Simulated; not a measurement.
**CsCl-type MgTl, displaced supercell (54 atoms): geometry optimisation**

How does CsCl-type MgTl, displaced supercell (54 atoms) relax, and what do bonds and levels look like afterwards?

Program: an electronic-structure code. Level of theory: Kohn-Sham DFT, PBE, PAW (set soft_2), plane waves. Results are calculated unless marked as measured.

Most raw output is cut from this account.

The database entry behind the starting cell differs from later determinations by our own check (0.1 to 0.3 % short, probably kX units), so it need not match the best structure at ambient conditions.

## 1. Starting point

The cell holds 54 atoms: 27 Mg and 27 Tl. Its edges and angles: a = 10.884 Å, b = 10.884 Å, c = 10.884 Å, α = 90.0°, β = 90.0°, γ = 90.0°. It derives from MgTl (CsCl-type), repeated 3×3×3. CsCl-type MgTl (a = 3.628 Å), 3 x 3 x 3 conventional cells; every coordinate displaced by a Gaussian of 0.05 Å.

Before any run, some limits are plain. The electron count is odd and the run has no spin polarisation. Spin–orbit coupling is left out, which matters for the levels of the heavy elements.

## 2. Single point at the start

A single point comes first, to see the forces before anything moves.

The input, input.yaml:

```yaml
crystal:
  lattice:
    - [10.884, 0.0, 0.0]
    - [0.0, 10.884, 0.0]
    - [0.0, 0.0, 10.884]
  atoms:
    - { symbol: Mg, position: [0.99818, 0.00122, 0.99788] }
    - { symbol: Tl, position: [0.1649, 0.16533, 0.1684] }
    - { symbol: Mg, position: [0.9981, 0.00076, 0.33646] }
    - { symbol: Tl, position: [0.16869, 0.1714, 0.49708] }
    - { symbol: Mg, position: [0.00042, 0.00117, 0.66768] }
    - { symbol: Tl, position: [0.16722, 0.17271, 0.83686] }
    - { symbol: Mg, position: [0.99371, 0.32635, 0.99804] }
    - { symbol: Tl, position: [0.15712, 0.503, 0.1628] }
[... 42 atom lines left out ...]
    - { symbol: Mg, position: [0.67012, 0.6635, 0.32509] }
    - { symbol: Tl, position: [0.83501, 0.83361, 0.49788] }
    - { symbol: Mg, position: [0.66805, 0.66802, 0.66708] }
    - { symbol: Tl, position: [0.83153, 0.83286, 0.83261] }
kpoints:
  mp_grid: { grid: [2, 2, 2] }
hamiltonian:
  xc: pbe
scf:
  occupations: { method: methfessel_paxton, width: 0.15 }
output:
  forces: true
```

The run is started by

```bash
> dft run input.yaml --threads 4 --pin off --max-ram 8192MiB --backend cpu --events-out ev --progress --plain --runs-dir out
```

Wall time 2 min (4 threads of Arm Neoverse N1, shared host); peak memory 6.4 GiB.

The program notes that it cut back its work space to fit the memory limit.

Read from the output:

```yaml
free_energy: -360936.2755 eV
free_energy_per_atom: -6684.0051 eV/atom
scf_cycles: 7
r_m_s_force_component: 0.1452 eV/Å
longest_force: 0.5851 eV/Å
fermi_energy: 9.339 eV
```

The r.m.s. force component of 0.15 eV/Å sets the starting point.

Length of the force by element:

```
element  coordination  atoms  mean length of the force (eV/Å)  spread   least   most
     Mg           all     27                            0.183  0.0839  0.0327  0.391
     Tl           all     27                            0.254   0.145  0.0695  0.585
```

## 3. Relaxation

With the cell held, the atoms are moved downhill towards a nearby minimum.

Edit input.yaml of step 2 so:

```diff
@@ -15 +15,4 @@
   forces: true
+relax:
+  f_tol: 0.05
+  max_steps: 41
```

Wall time 5.7 min (4 threads); peak memory 5.5 GiB; 22 min of CPU time.

The steps of the relaxation:

```
step  energy less that of the first step (eV)  largest force component (eV/Å)
   1                                   0.0000                          0.5789
   2                                  -0.4007                          0.0753
   3                                  -0.4321                          0.0038
```

The atoms that moved most (Å):

```
atom      dx      dy      dz  length
Tl36   0.070   0.023   0.137   0.155
Tl24  -0.018  -0.007  -0.146   0.147
Mg47   0.060   0.085   0.078   0.129
Tl30   0.084   0.071   0.056   0.123
Tl20  -0.004  -0.057   0.098   0.114
 Tl8   0.097  -0.030   0.035   0.107
Tl10   0.093  -0.008   0.039   0.102
Mg15  -0.011   0.076  -0.063   0.100
```

The relaxation changed the energy by -8.00 meV/atom, and atoms moved by 0.075 Å r.m.s., 0.15 Å at most.

## 4. Distances and neighbours after relaxation

Bonds before and after, by the cutoffs listed below:

```
 pair  bonds before  bonds after  mean before (Å)  mean after (Å)  spread before (Å)  spread after (Å)
Mg-Mg            81           81            3.629           3.628              0.056             0.004
Mg-Tl           216          216            3.143           3.142              0.064             0.002
Tl-Tl            81           81            3.629           3.628              0.065             0.003
```

Density 7.95 g/cm³, 23.88 Å³ an atom.

g(r), total and by pair (bins of 0.2 Å):

```
r (Å)  total  Mg-Mg  Mg-Tl  Tl-Tl
 3.10   7.80   0.00  15.55   0.00
 3.30   0.00   0.00   0.00   0.00
 3.50   0.00   0.00   0.00   0.00
 3.70   4.34   8.70   0.00   8.70
 3.90   0.00   0.00   0.00   0.00
 4.10   0.00   0.00   0.00   0.00
 4.30   0.00   0.00   0.00   0.00
 4.50   0.00   0.00   0.00   0.00
 4.70   0.00   0.00   0.00   0.00
 4.90   0.00   0.00   0.00   0.00
 5.10   4.34   8.70   0.00   8.70
 5.30   0.00   0.00   0.00   0.00
 5.50   0.00   0.00   0.00   0.00
 5.70   0.00   0.00   0.00   0.00
 5.90   0.00   0.00   0.00   0.00
 6.10   6.30   0.00  12.55   0.00
 6.30   1.93   3.86   0.00   3.86
 6.50   0.00   0.00   0.00   0.00
 6.70   0.00   0.00   0.00   0.00
 6.90   0.00   0.00   0.00   0.00
 7.10   0.00   0.00   0.00   0.00
 7.30   1.08   2.15   0.00   2.15
 7.50   0.00   0.00   0.00   0.00
 7.70   0.00   0.00   0.00   0.00
 7.90   3.63   0.00   7.29   0.00
```

Neighbours by pair of elements; one cutoff, the widest of the pairs' first minima of g(r), serves all pairs of this metal (cutoffs were set anew for this text, so counts can differ from the run's own analysis):

```
pair A-B  cutoff (Å)  bonds  mean length (Å)  spread (Å)  shortest (Å)  B about A  A about B
   Mg-Mg        4.06     81             3.63       0.004          3.62          6          6
   Mg-Tl        4.06    216             3.14       0.002          3.14          8          8
   Tl-Tl        4.06     81             3.63       0.003          3.62          6          6
```

How many atoms have how many bonded neighbours:

```
element  mean  14
     Mg    14  27
     Tl    14  27
```

With the cutoffs above, all Mg atoms have 14 and all Tl atoms have 14 bonded neighbours.

## 5. Single point at the relaxed geometry

The electronic structure is read at the final geometry, in a run of its own.

The input, input.yaml:

```yaml
crystal:
  lattice:
    - [10.884, 0.0, 0.0]
    - [0.0, 10.884, 0.0]
    - [0.0, 0.0, 10.884]
  atoms:
    - { symbol: Mg, position: [0.99946, 0.00031, 0.99947] }
    - { symbol: Tl, position: [0.16596, 0.16697, 0.16633] }
    - { symbol: Mg, position: [0.99935, 0.00024, 0.33315] }
    - { symbol: Tl, position: [0.16614, 0.16699, 0.49953] }
    [... 44 atom lines left out ...]
    - { symbol: Mg, position: [0.66583, 0.6666, 0.99955] }
    - { symbol: Tl, position: [0.83292, 0.8334, 0.16613] }
    - { symbol: Mg, position: [0.66632, 0.66637, 0.33225] }
    - { symbol: Tl, position: [0.83268, 0.83332, 0.49936] }
    - { symbol: Mg, position: [0.66597, 0.66696, 0.66637] }
    - { symbol: Tl, position: [0.83261, 0.83352, 0.83303] }
kpoints:
  mp_grid: { grid: [2, 2, 2] }
hamiltonian:
  xc: pbe
scf:
  occupations: { method: methfessel_paxton, width: 0.15 }
output:
  forces: true
  stress: true
  populations: true
  dos:
    method: { smearing: { sigma: 0.08 } }
    de: 0.1
    projected: { site_lists: { Mg: [Mg], Tl: [Tl] } }
  eigenvalues: true
  write_density: true
  write_potential: true
  volumetric_format: npy
  elf: true
```

Wall time 4.4 min (4 threads); peak memory 5.4 GiB.

Read from the output:

| Item | Value |
| --- | --- |
| free energy | -360936.7076 eV |
| free energy per atom | -6684.0131 eV/atom |
| SCF cycles | 7 |
| pressure | 2.334 GPa |
| r.m.s. force component | 0.00154 eV/Å |
| longest force | 0.00542 eV/Å |
| Fermi energy | 9.341 eV |
| levels partly filled by over 2 per cent | 14 |
| spilling of the projection | 0.00536 |

States in the cell by windows of 1 eV, zero at the Fermi level; the larger projections on atomic orbitals stand beside the total:

```
from (eV)  to (eV)  total  Tl p  Tl s  Mg s   Tl d
      -14      -12    0.0   0.0   0.0   0.0    0.0
      -12      -11  270.0   0.7   0.4   0.7  268.0
      -11      -10    0.0   0.0   0.0   0.0    0.0
      -10       -9    1.8   0.2   1.0   0.7    0.0
       -9       -8    7.3   1.4   4.0   1.8    0.1
       -8       -7   16.0   3.7  10.3   1.7    0.2
       -7       -6   14.0   3.3  10.0   0.4    0.2
       -6       -5   12.6   2.5   9.8   0.1    0.1
       -5       -4    8.5   5.1   1.7   1.6    0.1
       -4       -3   10.4   7.7   0.7   1.8    0.1
       -3       -2   21.7  14.9   3.2   2.8    0.2
       -2       -1   20.1  15.0   2.2   2.0    0.2
       -1        0   22.2  14.2   4.2   2.3    0.1
        0        1   16.8  11.6   0.8   2.5    0.1
        1        2   30.6  16.6   2.4   7.4    0.2
        2        3   26.5  13.6   0.9   4.3    0.1
```

The curve was stored every 0.100 eV, coarse against its broadening of 0.08 eV, so these counts are rough.

The stored curve holds about 405 of the 621 electrons; the rest, give or take the few that broadening carries across the Fermi level, lie in deeper levels below its range.

The levels nearest the highest filled one (over half full), pooled over k-points and spins:

```
level less the highest filled one (eV)  occupation
                               -0.0016        1.83
                               -0.0013        1.83
                                -0.001        1.83
                               -6.0e-4        1.83
                               -4.0e-4        1.83
                                     0        1.82
                                 0.136        0.48
                                 0.136       0.479
                                 0.136       0.479
                                 0.137       0.477
                                 0.137       0.477
                                 0.137       0.476
```

Electrostatic potential energy in the ac plane at fractional y = 0.000, with atoms of Mg within 0.2 Å of it. With pseudopotentials it is smooth inside the atoms' cores, unlike the true potential.

Values in eV, 13 rows by 16 columns, each cell a mean:
```
-27   3  11   9  -6 -32  -5  10  11   2 -29 -16   7  11   7 -18
  8  10  11  11  10   8  10  11  11  10   8   9  11  11  11   9
  9  11  11  11  10   9  10  11  11  11   9  10  11  11  11  10
-21   4  11  10  -3 -25  -2  10  11   3 -22 -11   8  11   7 -13
-45   0  10   9 -15 -53 -13   9  10  -2 -48 -30   6  11   5 -33
  4   9  11  11   7   3   7  11  11   9   3   5  10  11  10   5
 10  11  11  11  11  10  11  11  11  11  10  11  11  11  11  11
 -3   7  11  10   4  -5   4  10  11   7  -3   1   9  11   9   0
-52  -1  10   8 -17 -60 -15   9  10  -3 -54 -35   6  11   5 -38
 -8   6  11  10   2 -11   3  10  11   6  -9  -3   9  11   8  -3
 10  11  11  11  11  10  11  11  11  11  10  10  11  11  11  10
  6   9  11  11   8   5   8  11  11   9   6   7  10  11  10   7
-40   1  10   9 -13 -47 -10   9  10  -1 -42 -26   6  11   6 -28
```
Columns run along a (10.9 Å; values clipped at the 3rd and 97th percentile), rows up along c (10.9 Å). Atoms in or near the plane, at fractional coordinates: Mg at (0.00, 0.00), Mg at (0.00, 0.33), Mg at (0.00, 0.67), Mg at (0.33, 0.00), Mg at (0.33, 0.33), Mg at (0.33, 0.67), Mg at (0.67, 0.00), Mg at (0.67, 0.33), Mg at (0.67, 0.67).

Valence density in the ac plane at fractional y = 0.000, with atoms of Mg within 0.2 Å of it. It is the smooth field of the valence electrons, not physical close to the nuclei.

Values in e/Å³, 13 rows by 16 columns, each cell a mean:
```
 5  0  0  0  1  6  1  0  0  0  5  2  0  0  0  3
 0  0  0  0  0  0  0  0  0  0  0  0  0  0  0  0
 0  0  0  0  0  0  0  0  0  0  0  0  0  0  0  0
 3  0  0  0  1  4  0  0  0  0  3  2  0  0  0  2
11  0  0  0  2 14  2  0  0  0 12  5  0  0  0  6
 0  0  0  0  0  0  0  0  0  0  0  0  0  0  0  0
 0  0  0  0  0  0  0  0  0  0  0  0  0  0  0  0
 1  0  0  0  0  1  0  0  0  0  1  0  0  0  0  0
13  0  0  0  2 16  2  0  0  0 14  6  0  0  0  7
 1  0  0  0  0  1  0  0  0  0  1  1  0  0  0  1
 0  0  0  0  0  0  0  0  0  0  0  0  0  0  0  0
 0  0  0  0  0  0  0  0  0  0  0  0  0  0  0  0
 9  0  0  0  2 12  1  0  0  0 10  4  0  0  0  5
```
Columns run along a (10.9 Å), rows up along c (10.9 Å). Atoms in or near the plane, at fractional coordinates: Mg at (0.00, 0.00), Mg at (0.00, 0.33), Mg at (0.00, 0.67), Mg at (0.33, 0.00), Mg at (0.33, 0.33), Mg at (0.33, 0.67), Mg at (0.67, 0.00), Mg at (0.67, 0.33), Mg at (0.67, 0.67).

Within 0.4 eV of the Fermi level the largest share is Tl p (62 % of the projected weight).

Local excerpt of 15 atoms (numbers count through the whole input) about Mg47, picked at random; x, y, z are measured from there.

```
atom      x      y      z  distance (Å)  bonds
Mg47   0.00   0.00   0.00          0.00     14
Tl22  -1.81  -1.81  -1.82          3.14     14
Tl24  -1.81  -1.81   1.81          3.14     14
Tl46   1.82   1.82  -1.81          3.14     14
Tl28  -1.81   1.82  -1.81          3.14     14
Tl30  -1.81   1.82   1.82          3.14     14
Tl42   1.82  -1.81   1.81          3.14     14
Tl40   1.82  -1.81  -1.81          3.14     14
Tl48   1.82   1.82   1.81          3.15     14
Mg29  -3.62   0.00   0.00          3.62     14
Mg41   0.01  -3.63   0.00          3.63     14
Mg43   0.01   0.00   3.63          3.63     14
Mg45   0.01   0.00  -3.63          3.63     14
Mg53   0.00   3.63   0.00          3.63     14
Mg11   3.63   0.00   0.00          3.63     14
```

The column of bonds counts only the pairs Mg-Mg within 4.06 Å, Mg-Tl within 4.06 Å, Tl-Tl within 4.06 Å; other neighbours, such as metal atoms beside each other in a compound, aren't counted, and periodic images can show an atom twice.

## 6. Results

| Property | Result |
| --- | --- |
| energy change in the relaxation | -8.002 meV/atom |
| r.m.s. displacement | 0.075 Å |
| largest displacement | 0.155 Å |
| free energy per atom | -6684.0131 eV/atom |
| density | 7.952 g/cm³ |
| pressure | 2.334 GPa |
| r.m.s. force component | 0.00154 eV/Å |
| wall time of the 3 DFT runs | 12 min |

What this shows: Relaxation lowers the energy by 8.00 meV/atom and moves atoms by 0.075 Å r.m.s.; the r.m.s. force component goes from 0.15 to 0.0015 eV/Å. By the final cutoffs no bond was broken or made. The r.m.s. move is of the size of the random displacements put into the start (0.087 Å r.m.s. in three dimensions). From the first step to the last the energy fell by 0.432 eV, and the largest move was 0.16 Å (Tl36). The Tl-Tl bonds go from 3.629 Å (spread 0.065) to 3.628 Å (spread 0.003). With the cutoffs above, all Mg atoms have 14 and all Tl atoms have 14 bonded neighbours. 14 levels are partly filled, by over 2 % (on the run's k-points), as in a metal.

Caveats: The pressure of 2.3 GPa says that the cell would expand at this level of theory.

[Logs are printed without paths, hosts, clocks, repeated set-up lines and the standing remarks that a program may print on its own settings, such as how far it seeks lower states.]

[Hosts, paths, dates, database ids (printed as entryN), source tags and the programs' standing remarks are cut or masked in the printed files.]
